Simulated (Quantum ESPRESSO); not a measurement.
## ZnO (2H polytype, cell built by hand): band edges, effective masses and transport

How do electrons and holes move in ZnO (2H polytype, cell built by hand)? Find the band edges, their curvature and the transport coefficients against doping.

Method: DFT PBEsol, scalar-relativistic, plane waves, GBRV ultrasoft pseudopotentials, in Quantum ESPRESSO 7.5.

**What experiment says.**

For ZnO, wurtzite (polycrystalline, from oxalate precursor, 298 K), “Local structures of polar wurtzites Zn1-xMgxO studied by Raman and 67Zn/25Mg NMR spectroscopies and by total neutron scattering” (2008, arxiv:0808.0492) gives, by time-of-flight neutron powder diffraction: lattice constant a (a, Rietveld) 3.24945 ± 1e-05 Å; lattice constant c (c, Rietveld) 5.20574 ± 3e-05 Å.

For ZnO, wurtzite (bulk crystal), “Effect of Strain and Surface Proximity on the Acceptor Grouping in ZnO” (2023, pmc:10652265) quotes earlier work: band gap (experimental band gap quoted from earlier work) about 3.38 eV [literature gap quoted in the computational methods as the target for the +U parameters …].

## (1) Starting point

It takes space group P6_3mc (No. 186, hexagonal). Conventional cell: a = 3.250 Å, b = 3.250 Å, c = 5.307 Å, α = 90.00°, β = 90.00°, γ = 120.00°. Zn has 4 O at 1.99 Å nearest. Nearest to O lie 4 Zn at 1.99 Å. Farther neighbours and most contacts between anions are not listed.

## (2) A first look on a coarse mesh

A coarse mesh with broad smearing shows cheaply whether there is a gap and how far the cell is from rest. The later settings follow from it.

Contents of probe.in:

```
&CONTROL
  calculation = 'scf'
  prefix      = 'x'
  outdir      = './tmp'
  pseudo_dir  = './pseudo'
  tprnfor     = .true.
  tstress     = .true.
  verbosity   = 'high'
/
&SYSTEM
  ibrav       = 0
  nat         = 4
  ntyp        = 2
  ecutwfc     = 45.0
  ecutrho     = 270.0
  occupations = 'smearing'
  smearing    = 'gaussian'
  degauss     = 0.01
/
&ELECTRONS
  conv_thr         = 1.0d-07
  mixing_beta      = 0.7
  electron_maxstep = 100
/
ATOMIC_SPECIES
 Zn     65.3800  Zn.upf
 O      15.9990  O.upf
CELL_PARAMETERS angstrom
     3.250000000    0.000000000    0.000000000
    -1.625000000    2.814583000    0.000000000
     0.000000000    0.000000000    5.307228000
ATOMIC_POSITIONS crystal
 Zn     0.333333000   0.666667000   0.000000000
 Zn     0.666667000   0.333333000   0.500000000
 O      0.333333000   0.666667000   0.375000000
 O      0.666667000   0.333333000   0.875000000
K_POINTS automatic
 6 6 4 0 0 0
```

Started as:

```bash
$ OMP_NUM_THREADS=1 mpirun -n 4 pw.x -nk 4 -in probe.in > probe.out
```

Log:

```text
Program PWSCF v.7.5

     This program is part of the open-source Quantum ESPRESSO suite
     for quantum simulation of materials; please cite
         "P. Giannozzi et al., J. Phys.:Condens. Matter 21 395502 (2009);
         "P. Giannozzi et al., J. Phys.:Condens. Matter 29 465901 (2017);
         "P. Giannozzi et al., J. Chem. Phys. 152 154105 (2020);
     in publications or presentations arising from this work. More details at

     Message from routine setup:
     using ibrav=0 with symmetry is DISCOURAGED, use correct ibrav instead

     G-vector sticks info
     --------------------
     sticks:   dense  smooth     PW     G-vecs:    dense   smooth      PW
     Sum         703     463    151                24539    13285    2297

     Using Slab Decomposition

     bravais-lattice index     =            0
     lattice parameter (alat)  =       6.1416  a.u.
     unit-cell volume          =     327.6135 (a.u.)^3
     number of atoms/cell      =            4
     number of atomic types    =            2
     number of electrons       =        52.00
     number of Kohn-Sham states=           31
     kinetic-energy cutoff     =      45.0000  Ry
     charge density cutoff     =     270.0000  Ry
     scf convergence threshold =      1.0E-07
     mixing beta               =       0.7000
     number of iterations used =            8  plain     mixing
     Exchange-correlation= SLA  PW   PSX  PSC
                           (   1   4  10   8   0   0   0)

     celldm(1)=   6.141610  celldm(2)=   0.000000  celldm(3)=   0.000000
     celldm(4)=   0.000000  celldm(5)=   0.000000  celldm(6)=   0.000000

     crystal axes: (cart. coord. in units of alat)
               a(1) = (   1.000000   0.000000   0.000000 )
               a(2) = (  -0.500000   0.866026   0.000000 )
               a(3) = (   0.000000   0.000000   1.632993 )

     reciprocal axes: (cart. coord. in units 2 pi/alat)
               b(1) = (  1.000000  0.577350 -0.000000 )
               b(2) = (  0.000000  1.154700  0.000000 )
               b(3) = (  0.000000 -0.000000  0.612372 )

     PseudoPot. # 1 for Zn read from file:
     ./pseudo/Zn.upf
     Pseudo is Ultrasoft, Zval = 20.0
     Using radial grid of  943 points,  6 beta functions with:
                l(1) =   0
                l(2) =   0
                l(3) =   1
                l(4) =   1
                l(5) =   2
                l(6) =   2
     Q(r) pseudized with  8 coefficients,  rinner =    1.100   1.100   1.100
                                                       1.100   1.100

     PseudoPot. # 2 for O  read from file:
     ./pseudo/O.upf
     Pseudo is Ultrasoft + core correction, Zval =  6.0
     Using radial grid of  737 points,  5 beta functions with:
                l(1) =   0
                l(2) =   0
                l(3) =   1
                l(4) =   1
                l(5) =   2
     Q(r) pseudized with  8 coefficients,  rinner =    0.900   0.900   0.900
                                                       0.900   0.900

     atomic species   valence    mass     pseudopotential
     Zn               20.00    65.38000     Zn( 1.00)
     O                 6.00    15.99900     O ( 1.00)

     12 Sym. Ops. (no inversion) found ( 6 have fractional translation)

                                    s                        frac. trans.

      isym =  1     identity

 cryst.   s( 1) = (     1          0          0      )
                  (     0          1          0      )
                  (     0          0          1      )

 cart.    s( 1) = (  1.0000000  0.0000000  0.0000000 )
                  (  0.0000000  1.0000000  0.0000000 )
                  (  0.0000000  0.0000000  1.0000000 )

      isym =  2     180 deg rotation - cart. axis [0,0,1]

 cryst.   s( 2) = (    -1          0          0      )    f =(  0.0000000 )
                  (     0         -1          0      )       (  0.0000000 )
                  (     0          0          1      )       ( -0.5000000 )

 cart.    s( 2) = ( -1.0000000  0.0000000  0.0000000 )    f =(  0.0000000 )
                  (  0.0000000 -1.0000000  0.0000000 )       (  0.0000000 )
                  (  0.0000000  0.0000000  1.0000000 )       ( -0.8164966 )

      isym =  3      60 deg rotation - cryst. axis [0,0,1]

 cryst.   s( 3) = (     1          1          0      )    f =(  0.0000010 )
                  (    -1          0          0      )       (  0.0000000 )
                  (     0          0          1      )       ( -0.5000000 )

 cart.    s( 3) = (  0.5000000 -0.8660253  0.0000000 )    f =(  0.0000010 )
                  (  0.8660255  0.5000000  0.0000000 )       (  0.0000000 )
                  (  0.0000000  0.0000000  1.0000000 )       ( -0.8164966 )

      isym =  4      60 deg rotation - cryst. axis [0,0,-1]

 cryst.   s( 4) = (     0         -1          0      )    f =(  0.0000000 )
                  (     1          1          0      )       ( -0.0000010 )
                  (     0          0          1      )       ( -0.5000000 )

 cart.    s( 4) = (  0.5000000  0.8660253  0.0000000 )    f =(  0.0000005 )
                  ( -0.8660255  0.5000000  0.0000000 )       ( -0.0000009 )
                  (  0.0000000  0.0000000  1.0000000 )       ( -0.8164966 )

      isym =  5     120 deg rotation - cryst. axis [0,0,1]

 cryst.   s( 5) = (     0          1          0      )
                  (    -1         -1          0      )
                  (     0          0          1      )

 cart.    s( 5) = ( -0.5000000 -0.8660253  0.0000000 )
                  (  0.8660255 -0.5000000  0.0000000 )
                  (  0.0000000  0.0000000  1.0000000 )

      isym =  6     120 deg rotation - cryst. axis [0,0,-1]

 cryst.   s( 6) = (    -1         -1          0      )
                  (     1          0          0      )
                  (     0          0          1      )

 cart.    s( 6) = ( -0.5000000  0.8660253  0.0000000 )
                  ( -0.8660255 -0.5000000  0.0000000 )
                  (  0.0000000  0.0000000  1.0000000 )

      isym =  7     inv. 180 deg rotation - cart. axis [0,1,0]

 cryst.   s( 7) = (     1          0          0      )    f =(  0.0000010 )
                  (    -1         -1          0      )       (  0.0000000 )
                  (     0          0          1      )       ( -0.5000000 )

 cart.    s( 7) = (  1.0000000  0.0000000  0.0000000 )    f =(  0.0000010 )
                  (  0.0000000 -1.0000000  0.0000000 )       (  0.0000000 )
                  (  0.0000000  0.0000000  1.0000000 )       ( -0.8164966 )

      isym =  8     inv. 180 deg rotation - cart. axis [1,0,0]

[...]
-114.7385-114.7384 -69.0950 -69.0949 -69.0942 -69.0941 -69.0926 -69.0926
[...]
occupation numbers
[...]
k = 0.1667 0.4811 0.0000 (  1668 PWs)   bands (ev):

  -114.7384-114.7383 -69.0955 -69.0953 -69.0947 -69.0942 -69.0930 -69.0922
[...]
occupation numbers
[...]
k = 0.1667 0.4811 0.1531 (  1665 PWs)   bands (ev):

  -114.7384-114.7383 -69.0956 -69.0954 -69.0947 -69.0943 -69.0928 -69.0922
[...]
occupation numbers
[...]
k = 0.1667 0.4811-0.3062 (  1670 PWs)   bands (ev):

  -114.7384-114.7384 -69.0956 -69.0955 -69.0945 -69.0944 -69.0925 -69.0925
[...]
7.0259   7.0260  14.4203  14.4204  16.8069  16.8069  18.4190

     occupation numbers
[...]
1.0000   1.0000   0.0000   0.0000   0.0000   0.0000   0.0000

          k = 0.3333 0.5774 0.0000 (  1644 PWs)   bands (ev):

  -114.7384-114.7383 -69.0953 -69.0951 -69.0951 -69.0945 -69.0925 -69.0925
[...]
6.4212   6.6769  15.7270  15.8984  15.8986  16.3364  18.8495

     occupation numbers
[...]
1.0000   1.0000   0.0000   0.0000   0.0000   0.0000   0.0000

          k = 0.3333 0.5774 0.1531 (  1665 PWs)   bands (ev):

  -114.7384-114.7383 -69.0953 -69.0953 -69.0952 -69.0947 -69.0926 -69.0925
[...]
6.7499   6.7499  15.8840  15.9621  15.9622  16.2949  17.8670

     occupation numbers
     1.0000   1.0000   1.0000   1.0000   1.0000   1.0000   1.0000   1.0000
     1.0000   1.0000   1.0000   1.0000   1.0000   1.0000   1.0000   1.0000
     1.0000   1.0000   1.0000   1.0000   1.0000   1.0000   1.0000   1.0000
     1.0000   1.0000   0.0000   0.0000   0.0000   0.0000   0.0000

          k = 0.3333 0.5774-0.3062 (  1680 PWs)   bands (ev):

  -114.7384-114.7384 -69.0955 -69.0954 -69.0950 -69.0950 -69.0925 -69.0924
    -8.6365  -8.6364   2.6892   2.6892   2.8858   2.8859   3.4631   3.4631
     3.8287   3.8287   4.3383   4.3384   4.6335   4.6336   5.7115   5.7115
     7.0641   7.0641  16.1038  16.1039  16.1443  16.1444  17.0520

     occupation numbers
     1.0000   1.0000   1.0000   1.0000   1.0000   1.0000   1.0000   1.0000
     1.0000   1.0000   1.0000   1.0000   1.0000   1.0000   1.0000   1.0000
     1.0000   1.0000   1.0000   1.0000   1.0000   1.0000   1.0000   1.0000
     1.0000   1.0000   0.0000   0.0000   0.0000   0.0000   0.0000

     the Fermi energy is     8.6865 ev

!    total energy              =    -987.07204394 Ry
     estimated scf accuracy    <          3.0E-09 Ry
     smearing contrib. (-TS)   =      -0.00000029 Ry
     internal energy E=F+TS    =    -987.07204364 Ry

     The total energy is F=E-TS. E is the sum of the following terms:
     one-electron contribution =    -811.08149764 Ry
     hartree contribution      =     426.20629074 Ry
     xc contribution           =     -98.01885513 Ry
     ewald contribution        =    -504.17798161 Ry

     convergence has been achieved in   8 iterations

     Forces acting on atoms (cartesian axes, Ry/au):

     atom    1 type  1   force =     0.00000000   -0.00000000   -0.00147848
     atom    2 type  1   force =     0.00000000    0.00000000   -0.00147848
     atom    3 type  2   force =     0.00000000   -0.00000000    0.00147848
     atom    4 type  2   force =     0.00000000    0.00000000    0.00147848
     The non-local contrib.  to forces
     atom    1 type  1   force =     0.00000000    0.00000000    0.01163800
     atom    2 type  1   force =     0.00000000    0.00000000    0.01163800
     atom    3 type  2   force =     0.00000000    0.00000000    0.01246335
     atom    4 type  2   force =    -0.00000000   -0.00000000    0.01246335
     The ionic contribution  to forces
     atom    1 type  1   force =     0.00005893   -0.00002876    0.25218514
     atom    2 type  1   force =    -0.00005893    0.00002876    0.25218514
     atom    3 type  2   force =     0.00005110   -0.00002528   -0.25218514
     atom    4 type  2   force =    -0.00005110    0.00002528   -0.25218514
     The local contribution  to forces
     atom    1 type  1   force =     0.00097247   -0.00056585   -0.26529057
     atom    2 type  1   force =    -0.00291742    0.00168877   -0.26534469
     atom    3 type  2   force =     0.00005018   -0.00003242    0.24127003
     atom    4 type  2   force =    -0.00015054    0.00009036    0.24133360
     The core correction contribution to forces
[...]
The Hubbard contrib.    to forces
     atom    1 type  1   force =     0.00000000    0.00000000    0.00000000
     atom    2 type  1   force =     0.00000000    0.00000000    0.00000000
     atom    3 type  2   force =     0.00000000    0.00000000    0.00000000
     atom    4 type  2   force =     0.00000000    0.00000000    0.00000000
     The SCF correction term to forces
     atom    1 type  1   force =    -0.00000007    0.00000004    0.00003209
     atom    2 type  1   force =     0.00000019   -0.00000011    0.00003209
     atom    3 type  2   force =    -0.00000000    0.00000000    0.00000179
     atom    4 type  2   force =     0.00000001   -0.00000000    0.00000178

     Total force =     0.002957     Total SCF correction =     0.000045

     Computing stress (Cartesian axis) and pressure

          total   stress  (Ry/bohr**3)                   (kbar)     P=      -40.31
  -0.00025416  -0.00000000   0.00000000          -37.39       -0.00        0.00
   0.00000000  -0.00025416   0.00000000            0.00      -37.39        0.00
   0.00000000   0.00000000  -0.00031383            0.00        0.00      -46.17

     kinetic stress (kbar)  32952.54      0.00      0.00
                                0.00  32952.53     -0.00
                                0.00     -0.00  32937.71

     local   stress (kbar)  -4322.60     -0.14      0.00
                               -0.14  -4322.77     -0.00
                                0.00     -0.00  -8297.85

     nonloc. stress (kbar)  -1662.18      0.00     -0.00
                                0.00  -1662.18      0.00
                                0.00      0.00  -1660.88

     hartree stress (kbar)  63189.06     -0.00      0.00
                               -0.00  63189.07     -0.00
                                0.00     -0.00  64997.11

     exc-cor stress (kbar) -13765.96      0.00      0.00
                                0.00 -13765.96     -0.00
                                0.00     -0.00 -13765.35

     corecor stress (kbar)   -242.40     -0.00     -0.00
                               -0.00   -242.40      0.00
                               -0.00      0.00   -242.32

     ewald   stress (kbar) -76185.86      0.17     -0.00
                                0.17 -76185.67     -0.00
                               -0.00     -0.00 -74014.58

     hubbard stress (kbar)      0.00      0.00      0.00
                                0.00      0.00      0.00
                                0.00      0.00      0.00

     DFT-D   stress (kbar)      0.00      0.00      0.00
[...]
XDM     stress (kbar)      0.00      0.00      0.00
[...]
dft-nl  stress (kbar)      0.00      0.00      0.00
                                0.00      0.00      0.00
                                0.00      0.00      0.00

     TS-vdW  stress (kbar)      0.00      0.00      0.00
                                0.00      0.00      0.00
                                0.00      0.00      0.00

     MDB     stress (kbar)      0.00      0.00      0.00
                                0.00      0.00      0.00
                                0.00      0.00      0.00

     3D-RISM stress (kbar)      0.00      0.00      0.00
                                0.00      0.00      0.00
                                0.00      0.00      0.00

     Writing all to output data dir ./tmp/x.save/ :
     XML data file, charge density, pseudopotentials, collected wavefunctions

   JOB DONE.
```

Elapsed: 8.2 s, on 4 MPI ranks of Intel Xeon at 2.70GHz, shared host; peak memory 0.09 GiB; 31 s of CPU time.

A gap read on the k-mesh alone can miss the band edges.

Numbers from this step:

```yaml
free_energy: -13429.7993 eV
energy_per_atom: -3357.4498 eV
volume_per_atom: 12.14 Å³
pressure: -4.032 GPa
gap_on_the_ground_state_mesh: 0.6636 eV
```

The cell starts stretched (-4.0 GPa), and the mesh shows a gap of 0.66 eV.

(Part 1 of 5 ends here.)

[Launcher and loader lines and one remark on files are left out of these logs.]

[Logs are printed without paths, hosts, clocks, repeated set-up lines and the standing remarks that a program may print on its own settings, such as how far it seeks lower states.]

[Hosts, paths, dates, database ids (printed as entryN), source tags and the programs' standing remarks are cut or masked in the printed files.]
